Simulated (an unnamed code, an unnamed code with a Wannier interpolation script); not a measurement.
Rows from a G0W0 calculation on GeS (Pnma) (unnamed code; G0W0 on PBEsol, plane waves, PAW; 2×4×4 mesh, 685 empty bands, screening to 150 eV), in eV. Spin-orbit coupling is left out.

```csv
row,k,band,start,Σx,Σc at the solution,Vxc
A,Γ,c1,8.515,-8.529,-3.680,-12.316
B,Γ,c2,9.948,-7.773,-4.190,-12.087
C,Γ,v2,6.617,-16.640,1.616,-14.553
D,Γ,v3,6.605,-16.528,1.407,-14.662
E,Γ,c3,10.146,-7.873,-4.419,-12.466
F,Γ,v1,7.465,-16.907,1.048,-15.455
```

Q: Give the quasiparticle energies and the shift of each level.

The quasiparticle equation reads E = start + Σx + Σc(E) − Vxc.

```csv
row,E (eV),shift (eV)
A,8.622,+0.107
B,10.073,+0.125
C,6.146,−0.470
D,6.145,−0.460
E,10.320,+0.174
F,7.060,−0.405
```

The gap over the computed points goes from 1.05 eV to 1.56 eV.

Limits: not at the basis limit; no spin-orbit coupling; coarse k mesh.

The run (unnamed code, G0W0, PBEsol, GeS, 8 atoms, k-mesh 2×4×4, cutoff 420 eV, 685 empty bands, screening cutoff 150 eV, contour deformation) took 60 s on 1 × NVIDIA H100 80GB HBM3 (shared by up to 6 runs) with 3 threads of AMD EPYC 7R13 (Zen 3), shared host.

[Paths, hosts, dates, memory and timing lines, banners, echoed tables and standing remarks are left out of the program output.]

[Logs are printed without paths, hosts, clocks, repeated set-up lines and the standing remarks that a program may print on its own settings, such as how far it seeks lower states.]

[Runs of the session that timed out or met a known fault of the program may be left out.]

[Hosts, paths, dates, database ids (printed as entryN), source tags and the programs' standing remarks are cut or masked in the printed files.]
